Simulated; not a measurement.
# Effective band structure of ZnCu2SnS4, part 2 of 2

Wanted: the spectral function A(k,E) of ZnCu2SnS4 along the parent's path. Spin–orbit coupling is left out of the bands unless a step names it.

DFT, PBEsol, plane-wave PAW, default files, scalar-relativistic.

So far: The starting structure; Unfolding onto the small cell.

**2. Unfolding onto the small cell (continued)**

Simulated valence spectra by photon energy, shown to 13 eV, since a deeper line would dwarf them at some energies; the 100 % can be that line's tail at the edge; this run's widths, added to any smearing of the DOS itself: Gaussian 0.6 eV, Lorentzian 0.1 eV. Table of intensity by binding energy, zero at the valence-band maximum; values in % of the maximum within 13 eV:

| binding energy (eV) | 21.2 eV | 60 eV | 600 eV | 1486.7 eV | 5950 eV |
| --- | --- | --- | --- | --- | --- |
| -1.0 | 0.768 | 0.553 | 0.442 | 0.457 | 0.240 |
| -0.5 | 1.74 | 1.18 | 0.941 | 0.966 | 0.484 |
| 0.0 | 13.3 | 8.07 | 6.43 | 6.62 | 3.19 |
| 0.5 | 50.7 | 33.1 | 26.4 | 27.0 | 13.3 |
| 1.0 | 73.3 | 57.4 | 45.4 | 45.6 | 22.1 |
| 1.5 | 95.7 | 90.9 | 71.4 | 69.4 | 29.7 |
| 2.0 | 67.7 | 70.1 | 54.9 | 52.5 | 20.9 |
| 2.5 | 14.9 | 10.6 | 8.44 | 8.48 | 3.92 |
| 3.0 | 62.7 | 25.7 | 21.4 | 23.5 | 12.6 |
| 3.5 | 94.5 | 35.4 | 29.4 | 33.0 | 19.0 |
| 4.0 | 82.2 | 25.4 | 21.3 | 25.9 | 19.7 |
| 4.5 | 57.0 | 14.7 | 13.0 | 17.6 | 18.0 |
| 5.0 | 41.5 | 10.1 | 9.30 | 13.2 | 15.7 |
| 5.5 | 32.6 | 7.43 | 7.11 | 10.8 | 15.0 |
| 6.0 | 25.1 | 6.41 | 6.40 | 9.67 | 14.3 |
| 6.5 | 14.9 | 16.4 | 18.1 | 19.1 | 11.4 |
| 7.0 | 52.5 | 85.9 | 95.8 | 95.9 | 40.4 |
| 7.5 | 22.6 | 34.1 | 38.0 | 38.7 | 19.5 |
| 8.0 | 14.6 | 8.28 | 9.53 | 14.6 | 30.8 |
| 8.5 | 4.68 | 2.59 | 2.95 | 4.58 | 9.70 |
| 9.0 | 0.670 | 0.571 | 0.601 | 0.767 | 0.981 |
| 9.5 | 0.370 | 0.355 | 0.358 | 0.458 | 0.520 |
| 10.0 | 0.264 | 0.270 | 0.264 | 0.362 | 0.441 |
| 10.5 | 0.203 | 0.229 | 0.220 | 0.332 | 0.462 |
| 11.0 | 0.164 | 0.214 | 0.205 | 0.354 | 0.574 |
| 11.5 | - | 0.227 | 0.225 | 0.455 | 0.856 |
| 12.0 | - | 0.312 | 0.341 | 0.816 | 1.76 |
| 12.5 | - | 1.59 | 2.04 | 5.69 | 13.4 |

Maxima picked by a test of local sharpness, so broad peaks and shoulders can be missing; peaks within 0.45 eV of a curve's cut are left out. Valence peaks, by row:

| photon energy (eV) | binding energy (eV) | height (% of the maximum within 13 eV) | main shell | its share (%) |
| --- | --- | --- | --- | --- |
| 21.2 | 8.031 | 14.72 | S 3p | 79.41 |
| 21.2 | 7.081 | 54.71 | Zn 3d | 77.52 |
| 21.2 | 3.531 | 94.52 | S 3p | 76.29 |
| 21.2 | 1.681 | 100 | Cu 3d | 87.1 |
| 60 | 22.18 | 439.4 | Sn 4d | 99.96 |
| 60 | 13.18 | 13.55 | S 3s | 76.42 |
| 60 | 7.081 | 89.65 | Zn 3d | 97.3 |
| 60 | 3.381 | 36.08 | Cu 3d | 64.31 |
| 60 | 1.681 | 100 | Cu 3d | 97.76 |
| 600 | 22.18 | 155.5 | Sn 4d | 99.87 |
| 600 | 13.18 | 18.16 | S 3s | 85.21 |
| 600 | 7.081 | 100 | Zn 3d | 97.63 |
| 600 | 3.381 | 30 | Cu 3d | 60.19 |
| 600 | 1.681 | 78.38 | Cu 3d | 97.05 |
| 1487 | 22.18 | 377.5 | Sn 4d | 99.88 |
| 1487 | 13.18 | 51.98 | S 3s | 89.18 |
| 1487 | 7.081 | 100 | Zn 3d | 95.5 |
| 1487 | 3.381 | 33.43 | Cu 3d | 50.44 |
| 1487 | 1.681 | 75.43 | Cu 3d | 94.22 |
| 5950 | 22.18 | 356.3 | Sn 4d | 99.73 |
| 5950 | 13.18 | 125.1 | S 3s | 89.86 |
| 5950 | 8.031 | 31.34 | Sn 5s | 71.78 |
| 5950 | 7.081 | 41.47 | Zn 3d | 77.92 |
| 5950 | 5.781 | 16.18 | Zn 4s | 33.07 |
| 5950 | 3.931 | 19.73 | S 3p | 39.86 |
| 5950 | 1.631 | 30.87 | Cu 3d | 73.18 |

The intensity has structure finer than the step of the table below, so its rows give means over 1 eV, whole bins alone (the curve runs from -23.7 to 1.39 eV). Peaks (eV: height): Zn L-alpha -7.1: 99.8; Cu L-alpha -1.6: 99.9; S K-beta -3.7: 100.0, -0.9: 35.5; S K-beta, E along x -3.7: 99.0, -0.9: 36.0; S K-beta, E along y -3.7: 99.0, -0.9: 36.0.

Shapes are the site's partial DOS without matrix elements, which overweights lines from ligand s bands. The intensity by emission energy less the core level's binding energy, zero at the valence-band maximum; means over each step; values in % of the unpolarised maximum:

| emission energy less the core level's binding energy (eV) | Zn L-alpha | Cu L-alpha | S K-beta | S K-beta, E along x | S K-beta, E along y | S K-beta, E along z | S L2,3 |
| --- | --- | --- | --- | --- | --- | --- | --- |
| -23 | 0.0737 | 0.0533 | 0.280 | 0.281 | 0.281 | 0.278 | 0.157 |
| -22 | 0.0842 | 0.0598 | 0.488 | 0.490 | 0.490 | 0.484 | 0.488 |
| -21 | 0.0965 | 0.0651 | 0.202 | 0.203 | 0.203 | 0.202 | 0.0363 |
| -20 | 0.112 | 0.0728 | 0.165 | 0.165 | 0.165 | 0.165 | 0.0269 |
| -19 | 0.133 | 0.0824 | 0.179 | 0.179 | 0.179 | 0.179 | 0.0364 |
| -18 | 0.159 | 0.0944 | 0.205 | 0.205 | 0.205 | 0.204 | 0.0541 |
| -17 | 0.196 | 0.111 | 0.243 | 0.243 | 0.243 | 0.241 | 0.0912 |
| -16 | 0.251 | 0.136 | 0.304 | 0.306 | 0.306 | 0.300 | 0.201 |
| -15 | 0.365 | 0.207 | 0.513 | 0.528 | 0.528 | 0.483 | 4.12 |
| -14 | 0.748 | 0.535 | 1.03 | 1.07 | 1.07 | 0.932 | 41.9 |
| -13 | 1.16 | 0.812 | 0.862 | 0.878 | 0.878 | 0.830 | 72.6 |
| -12 | 0.912 | 0.362 | 0.742 | 0.743 | 0.743 | 0.740 | 4.00 |
| -11 | 1.25 | 0.320 | 0.983 | 0.977 | 0.977 | 0.994 | 0.237 |
| -10 | 2.32 | 0.395 | 1.60 | 1.58 | 1.58 | 1.64 | 0.116 |
| -9 | 6.45 | 0.575 | 4.61 | 4.43 | 4.43 | 4.98 | 0.466 |
| -8 | 33.9 | 0.983 | 13.7 | 13.1 | 13.1 | 14.8 | 3.09 |
| -7 | 85.2 | 1.50 | 18.2 | 18.7 | 18.7 | 17.2 | 1.85 |
| -6 | 23.9 | 3.07 | 34.9 | 35.7 | 35.7 | 33.4 | 1.29 |
| -5 | 6.84 | 7.85 | 61.4 | 61.3 | 61.3 | 61.6 | 1.79 |
| -4 | 4.86 | 21.6 | 93.0 | 92.0 | 92.0 | 95.0 | 1.67 |
| -3 | 4.10 | 30.7 | 67.3 | 67.6 | 67.6 | 66.6 | 0.872 |
| -2 | 1.58 | 76.3 | 24.8 | 24.7 | 24.7 | 24.9 | 1.29 |
| -1 | 1.06 | 73.9 | 33.3 | 33.6 | 33.6 | 32.7 | 2.97 |
| 0 | 0.637 | 22.5 | 17.9 | 17.8 | 17.8 | 18.1 | 0.582 |

Window up to 4.9 eV. Shell moments, by row:

| element | shell | occupied states an atom | centre of occupied part (eV) | rms width of occupied part (eV) | centre up to the window's top (eV) | rms width up to the window's top (eV) |
| --- | --- | --- | --- | --- | --- | --- |
| Sn | 5s | 1.268 | -8.945 | 3.575 | -5.372 | 5.78 |
| Sn | 5p | 1.966 | -6.746 | 4.242 | -0.8017 | 5.634 |
| Sn | 4d | 9.992 | -22.1 | 1.151 | -22.09 | 1.279 |
| Zn | 4s | 0.7634 | -7.405 | 3.894 | -1.621 | 6.083 |
| Zn | 3d | 9.969 | -6.933 | 1.07 | -6.918 | 1.135 |
| Cu | 4s | 0.6135 | -7.463 | 4.22 | -1.928 | 6.478 |
| Cu | 4p* | 0.2337 | -2.644 | 1.965 | 2.729 | 2.641 |
| Cu | 3d | 9.807 | -1.95 | 1.369 | -1.893 | 1.455 |
| S | 3s | 1.77 | -12.44 | 3.017 | -11.03 | 5.297 |
| S | 3p | 4.85 | -3.947 | 2.056 | -3.073 | 3.014 |
| Zn | 4p* | 0.2263 | -2.572 | 1.835 | 2.768 | 2.577 |

The spectra weight each projected shell by its atomic cross section (Dirac–Hartree–Slater) and angular factor, for unpolarised light with the analyser at 60° from the beam. Broadening, on top of any smearing of the DOS itself: a Gaussian of 0.6 eV and a Lorentzian of 0.1 eV plus 0 times the binding energy (full widths), Fermi edge at 77 K. Curves are cut 10 eV under the photon energy, above any shell that the free atom's threshold puts out of reach, or at the lower edge of the window: 11.2 eV at 21.2 eV, 23.7 eV at 60 eV, 23.7 eV at 600 eV, 23.7 eV at 1486.7 eV and 23.7 eV at 5950 eV. A star in tables and legends marks shells that hold the states left over by the projection (0.9 % of the filled ones), a stand-in for orbitals that the files don't project on. Dipole terms alone, which is rough above 3 keV; no background, satellites or final-state effects.

Share of each shell in the spectrum's area (%), by photon energy:

| shell | 21.2 eV | 60 eV | 600 eV | 1486.7 eV | 5950 eV |
| --- | --- | --- | --- | --- | --- |
| Sn 5s | 0.0 | 0.1 | 0.4 | 1.0 | 5.6 |
| Sn 5p | 2.4 | 0.1 | 0.4 | 1.0 | 3.3 |
| Sn 4d | 0.0 | 53.8 | 30.8 | 47.5 | 47.1 |
| Zn 4s | 0.0 | 0.0 | 0.2 | 0.4 | 1.7 |
| Zn 3d | 9.0 | 12.4 | 22.5 | 14.0 | 5.0 |
| Cu 4s | 0.1 | 0.1 | 0.2 | 0.5 | 1.9 |
| Cu 3d | 35.2 | 26.5 | 33.5 | 19.8 | 6.7 |
| S 3s | 0.0 | 2.0 | 4.9 | 9.4 | 24.0 |
| S 3p | 53.3 | 5.0 | 7.0 | 6.3 | 4.5 |

Cross sections used, in Mb an electron:

| shell | 21.2 eV | 60 eV | 600 eV | 1486.7 eV | 5950 eV |
| --- | --- | --- | --- | --- | --- |
| Sn 5s | 0.0091 | 0.050 | 0.0029 | 6.1e-4 | 4.4e-5 |
| Sn 5p | 0.64 | 0.028 | 0.0017 | 3.7e-4 | 1.7e-5 |
| Sn 4d | - | 4.0 | 0.029 | 0.0037 | 5.0e-5 |
| Zn 4s | 0.018 | 0.040 | 0.0020 | 4.0e-4 | 2.2e-5 |
| Zn 3d | 0.39 | 0.93 | 0.021 | 0.0011 | 5.4e-6 |
| Cu 4s | 0.027 | 0.028 | 0.0014 | 2.8e-4 | 1.5e-5 |
| Cu 3d | 0.80 | 1.0 | 0.016 | 8.0e-4 | 3.7e-6 |
| S 3s | - | 0.19 | 0.0063 | 9.8e-4 | 3.4e-5 |
| S 3p | 1.1 | 0.18 | 0.0034 | 2.5e-4 | 2.5e-6 |

States with weight above 0.08 nearest the zero at Γ of the zone, within the window kept, -6.8 to 5.2 eV (levels that the program groups as degenerate share a row):

| E (eV) | weight, total |
| --- | --- |
| -3.20 | 1.03 |
| -3.19 | 0.58 |
| -2.04 | 0.12 |
| -2.00 | 0.17 |
| -1.80 | 0.39 |
| -1.40 | 0.26 |
| -0.08 | 1.55 |
| 0.00 | 0.76 |
| 0.23 | 0.77 |
| 2.83 | 0.13 |

States with weight above 0.08 nearest the zero at X of the zone, within the window kept, -6.8 to 5.2 eV (levels that the program groups as degenerate share a row):

| E (eV) | weight, total |
| --- | --- |
| -2.16 | 0.25 |
| -1.89 | 0.26 |
| -1.84 | 0.26 |
| -1.76 | 0.26 |
| -1.15 | 0.24 |
| -1.13 | 0.29 |
| -1.05 | 0.22 |
| -0.83 | 0.34 |
| 1.48 | 0.26 |
| 1.97 | 0.90 |

States with weight above 0.08 nearest the zero at U of the zone, within the window kept, -6.8 to 5.2 eV (levels that the program groups as degenerate share a row):

| E (eV) | weight, total |
| --- | --- |
| -1.84 | 0.19 |
| -1.76 | 0.36 |
| -1.71 | 0.42 |
| -1.53 | 0.21 |
| -1.41 | 0.18 |
| -1.25 | 0.09 |
| -0.97 | 0.37 |
| -0.72 | 0.13 |
| -0.20 | 0.11 |
| 1.40 | 0.16 |

States with weight above 0.08 nearest the zero at K of the zone, within the window kept, -6.8 to 5.2 eV (levels that the program groups as degenerate share a row):

| E (eV) | weight, total |
| --- | --- |
| -1.91 | 0.33 |
| -1.81 | 0.42 |
| -1.79 | 0.26 |
| -1.67 | 0.22 |
| -1.56 | 0.41 |
| -1.28 | 0.34 |
| -1.19 | 0.15 |
| -1.03 | 0.20 |
| 1.31 | 0.16 |
| 2.87 | 0.79 |

**3. Summary of results**

```yaml
least_gap_of_the_main_run_on_its_meshes_and_path: 0.23 eV
valence_top_among_the_solved_points: 0.00 eV, weight 0.76 at (0.00, 0.00, 0.00) of the small cell's zone
conduction_bottom_among_the_solved_points: 0.23 eV, weight 0.77 at (0.00, 0.00, 0.00) of the small cell's zone
weight_of_the_stored_levels_near_the_edges_6_ev_each_way_at_most_held_by_levels_of_under_half_a_state: 72 %, in 24.5 levels a point
strongest_listed_peak_within_13_ev_of_the_zero_at_1486p7_ev: 7.1 eV binding, mostly Zn 3d
strongest_listed_peak_within_13_ev_of_the_zero_at_21p2_ev: 1.7 eV binding, mostly Cu 3d
zn_3d_centre_of_the_filled_part: -6.93 eV (10.0 states an atom)
```

In words: In ZnCu2SnS4, 6 % of the unfolded weight of the stored levels near the edges (6 eV each way at most) lies in levels of weight 0.8 or more, which follow one band of the small cell, and 72 % in levels under 0.5; close or degenerate levels can share a band's weight without a visible splitting, and the cell has a gap of 0.23 eV. At 21.2 eV the valence spectrum has its highest listed peaks within 10.8 eV at 1.7 eV (Cu 3d), 3.5 eV (S 3p) and 7.1 eV (Zn 3d). At 1486.7 eV the valence spectrum has its highest listed peaks within 13 eV at 1.7 eV (Cu 3d), 3.4 eV (Cu 3d) and 7.1 eV (Zn 3d), and the deeper Sn 4d line at 22.2 eV is higher still (without the spin–orbit splitting that a measurement shows). The shell named is the one with most of the intensity, cross sections included, not always the one with most states there. In the main run, from 1486.7 eV towards hard X-rays the S 3s share grows by 15 points, as its cross section falls more slowly with photon energy than those of the shells it gains on. Semilocal functionals put filled localised shells such as Sn 4d too near the top of the filled states. Spin–orbit coupling is left out, which matters for the heavy atoms here. Semilocal Kohn–Sham gaps are too small. The cell isn't relaxed at this level (forces up to 0.66 eV/Å). The small cell is a construct: the lattice that results if the sites told apart by the superstructure are taken as alike. No such crystal need exist. Point labels of the unfolded spectra are those of the small cell's ideal zone; band tables of other cells use their own zones, and a strained cell shifts the points a little. In an ordered cell, fractional weights come from the new period, which folds the small cell's bands onto each other and mixes them.

Run time: 36 s on 4 threads of Intel Xeon Platinum 8375C at 2.90GHz (Ice Lake), shared host (SCF, states at listed k-points, bands and DOS, PBEsol, ZnCu2SnS4, 8 atoms, k-mesh 6×6×6, cutoff 420 eV, dense mesh 10×10×10).

[Logs are printed without paths, hosts, clocks, repeated set-up lines and the standing remarks that a program may print on its own settings, such as how far it seeks lower states.]

[Hosts, paths, dates, database ids (printed as entryN), source tags and the programs' standing remarks are cut or masked in the printed files.]

[Maps of the electrostatic potential energy from the program leave out the sawtooth potential of an applied field or a dipole correction, so their vacuum need not be flat; work functions include it.]
